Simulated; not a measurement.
# Collinear magnetic orders of SrCo2As2, part 2 of 2

Aim: find out whether SrCo2As2 carries moments, and which collinear order costs least.

Plane-wave spin-polarised DFT; first run at PBE; each input names its own settings.

So far, largest site moment (μB): step 2 (start 1: ferro ++) 0.526; step 3 (run 2 (antiferro +−)) 0.526; step 5 (order 4, typed as antiferro q=(1/2,1/2,1/2) +−+−) 0.505.

In doubt: warnings of the run leave room for a lower electronic state (steps 6, 7), so energies may not be the lowest and differences between runs may mislead; couplings from runs with rigid moments are approximate, which bears on exchange couplings and what follows from them.

## Step 6: Start 5: antiferro q=(0,0,1/2) +−+−

Level of this step: PBE; plane-wave spin-polarised DFT, collinear, default PAW files, self-consistent single point.

This order needs a doubled cell of 10 atoms.

This run holds the same structure in another cell (a 12.758 → 6.379 Å, b 11.449 → 6.379 Å, c 3.982 → 12.758 Å, α 90.0 → 143.6°, β 71.8 → 143.6°, γ 26.2 → 52.4°).

input.yaml reads:

```yaml
crystal:
  lattice:
    - [-1.9907572976, 1.9907572976, 5.7243631815]
    - [1.9907572976, -1.9907572976, 5.7243631815]
    - [3.9815145952, 3.9815145952, -11.448726363]
  atoms:
    - { symbol: Sr, position: [0.0, 0.0, 0.0] }
    - { symbol: Sr, position: [0.0, 0.0, 0.5] }
    - { symbol: Co, position: [0.75, 0.25, 0.25], spin: 2.0 }
    - { symbol: Co, position: [0.75, 0.25, 0.75], spin: -2.0 }
    - { symbol: Co, position: [0.25, 0.75, 0.25], spin: 2.0 }
    - { symbol: Co, position: [0.25, 0.75, 0.75], spin: -2.0 }
    - { symbol: As, position: [0.35135471, 0.35135471, 0.0] }
    - { symbol: As, position: [0.35135471, 0.35135471, 0.5] }
    - { symbol: As, position: [0.64864529, 0.64864529, 0.0] }
    - { symbol: As, position: [0.64864529, 0.64864529, 0.5] }
magnetization:
  spin_polarized: true
kpoints:
  mp_grid: { grid: [12, 12, 6] }
hamiltonian:
  xc: pbe
scf:
  occupations: { method: fermi_dirac, width: 0.1 }
checkpoint:
  write: ground.run
  compress: false
  write_wavefunctions: false
  write_every: 100000
```

The run is started by

```console
> dft run input.yaml --threads 4 --pin off --max-ram 8192MiB --backend cpu --events-out ev --progress --plain --runs-dir out
```

Numbers of over 12 decimals in the logs are rounded to 6 here.

Output:

```text
[...]
Crystal: 10 atoms, lattice volume = 181.490 Å³
Basis set: ecut = 420 eV, 3581 PW (Γ), FFT grids on a1+a2+a3, a2, −a1+a2
Bands: 94, of which v1, the nominal top of the filled ones, is band 74 counted from 1 (73 counted from 0)
Symmetry: 8 space group operations
[...]
k-points: 154 of 864
[...]
Starting moments: Σ|m| = 8 μB on 4 of 10 sites
[...]
Free energy (F): -47023.640843 eV
[...]
Internal energy: -47023.354418 eV  (E = F + TS)
E sigma→0 (E₀):  -47023.497630 eV
Entropy (-TS):   -0.286426 eV (-28.643 meV/atom)
Fermi energy:    13.047279 eV
[...]
[key lines of the parts left out:]
SCF converged after 16 iterations
Magnetization: 0.0000 μB (74.0000 up, 74.0000 down)
```

Elapsed: 3.2 min, on 4 threads of Arm Neoverse V1, shared host; peak memory 4.7 GiB.

The run ends antiferromagnetic, with moments up to 0.409 μB, 5.85 meV an atom above the first run in free energy.

## Step 7: Start 6: antiferro q=(0,0,1/2) +−−+

The cell is doubled to 10 atoms to hold this order.

Edit input.yaml of step 6 so:

```diff
@@ -10,4 +10,4 @@
     - { symbol: Co, position: [0.75, 0.25, 0.75], spin: -2.0 }
-    - { symbol: Co, position: [0.25, 0.75, 0.25], spin: 2.0 }
-    - { symbol: Co, position: [0.25, 0.75, 0.75], spin: -2.0 }
+    - { symbol: Co, position: [0.25, 0.75, 0.25], spin: -2.0 }
+    - { symbol: Co, position: [0.25, 0.75, 0.75], spin: 2.0 }
     - { symbol: As, position: [0.35135471, 0.35135471, 0.0] }
```

Output:

```text
[...]
Crystal: 10 atoms, lattice volume = 181.490 Å³
Basis set: ecut = 420 eV, 3581 PW (Γ), FFT grids on a1+a2+a3, a2, −a1+a2
Bands: 94, of which v1, the nominal top of the filled ones, is band 74 counted from 1 (73 counted from 0)
Symmetry: 8 space group operations
[...]
k-points: 154 of 864
[...]
Starting moments: Σ|m| = 8 μB on 4 of 10 sites
[...]
Free energy (F): -47023.641264 eV
[...]
Internal energy: -47023.355182 eV  (E = F + TS)
E sigma→0 (E₀):  -47023.498223 eV
Entropy (-TS):   -0.286082 eV (-28.608 meV/atom)
Fermi energy:    13.046726 eV
[...]
[key lines of the parts left out:]
SCF converged after 15 iterations
Magnetization: 0.0000 μB (74.0000 up, 74.0000 down)
```

Elapsed: 2.7 min, on 4 threads; peak memory 4.7 GiB.

The run ends antiferromagnetic, with moments up to 0.414 μB, 5.81 meV an atom above the first run in free energy.

## Step 8: Ranking

Lowest of the starts tried; no proof of the ground state; «order kept» is no where a typed moment turned over or fell under 0.15 μB. Ranking, by row:

| typed order | final state | order kept | energy over the lowest (meV an atom) | energy (meV a magnetic atom) | largest moment (μB) | net moment (μB a cell) | atoms |
| --- | --- | --- | --- | --- | --- | --- | --- |
| ferro ++ | ferromagnetic | yes | 0 | 0 | 0.526 | 1.076 | 5 |
| antiferro +- | ferromagnetic | no | 0 | 0 | 0.526 | 1.076 | 5 |
| antiferro q=(1/2,1/2,1/2) +-+- | antiferromagnetic | yes | 0.601 | 1.502 | 0.505 | 0 | 10 |
| antiferro q=(0,0,1/2) +--+ | antiferromagnetic | yes | 5.808 | 14.52 | 0.414 | 0 | 10 |
| antiferro q=(0,0,1/2) +-+- | antiferromagnetic | yes | 5.85 | 14.62 | 0.409 | 0 | 10 |
| antiferro q=(1/2,1/2,1/2) +--+ | non-magnetic | no | 7.706 | 19.27 | 0 | 0 | 10 |

## Step 9: Against a Heisenberg model

Couplings from a run on the lowest state (rigid moments), the nearest shells, then any above a tenth of the largest J:

| pair | distance (Å) | mean J (meV) | range within the shell (meV) |
| --- | --- | --- | --- |
| Co–Co | 2.82 | 4.45 | 0 |
| Co–Co | 3.98 | -0.321 | 0 |
| Co–Co | 5.63 | 1.55 | 0 |
| Co–Co | 5.72 | -0.0484 | 0 |
| Co–Co | 6.30 | -0.0173 | 0 |
| Co–Co | 6.38 | 0.0493 | 0 |
| Co–Co | 6.97 | 0.0122 | 0.087 |
| Co–Co | 7.96 | 0.0607 | 0 |

With E = −Σ J e·e over ordered pairs, summed pair by pair out to 11.79 Å, the orders cost (meV a magnetic atom):

| typed order | self-consistent | from the couplings |
| --- | --- | --- |
| ferro ++ | 0.0 | 0.0 |
| antiferro q=(1/2,1/2,1/2) +-+- | 1.5 | 1.5 |
| antiferro q=(0,0,1/2) +--+ | 14.5 | 16.1 |
| antiferro q=(0,0,1/2) +-+- | 14.6 | 16.3 |

## Step 10: Summary of results

```
lowest state found                : ferromagnetic (typed ferro ++)
largest site moment in that state : 0.526 μB
net moment a cell in that state   : 1.08 μB
next state                        : antiferromagnetic, 1.50 meV a magnetic atom higher
```

In words: Of the runs that finished, the ferromagnetic state from the start «ferro ++» lies lowest, with moments up to 0.526 μB, 1.5 meV a magnetic atom below the next, an antiferromagnetic state. The two lowest states lie so close that the mesh, the functional or spin–orbit coupling could swap them. 2 of 6 starts lost or turned typed moments, so their energies belong to the state reached, not the one typed. The couplings rank the orders as the self-consistent runs do; the largest miss is 1.63 meV, on an order at 14.6 meV. These are free energies at a smearing of 0.1 eV; extrapolated to zero width the step to the next state is 2.27 meV a magnetic atom.

**Limits.** Only free energies at a smearing of 0.1 eV are compared; with states at the Fermi level the differences shift at zero width. Only 5 distinct collinear end states were compared; further patterns, canted and longer-period orders are not in the ranking. The cell is a computed entry of a database, at its computed volume; whether it is the phase that this substance takes at low temperature was not checked, so the results belong to this structure alone.

[Logs and program files are shortened in this print: banners, set-up blocks, solver, clock and traceback lines can be left out without a mark of their own.]

[Logs are printed without paths, hosts, clocks, repeated set-up lines and the standing remarks that a program may print on its own settings, such as how far it seeks lower states.]

[Hosts, paths, dates, database ids (printed as entryN), source tags and the programs' standing remarks are cut or masked in the printed files.]

[Where a cell is said to come from a database of computed structures, the database is the Materials Project.]
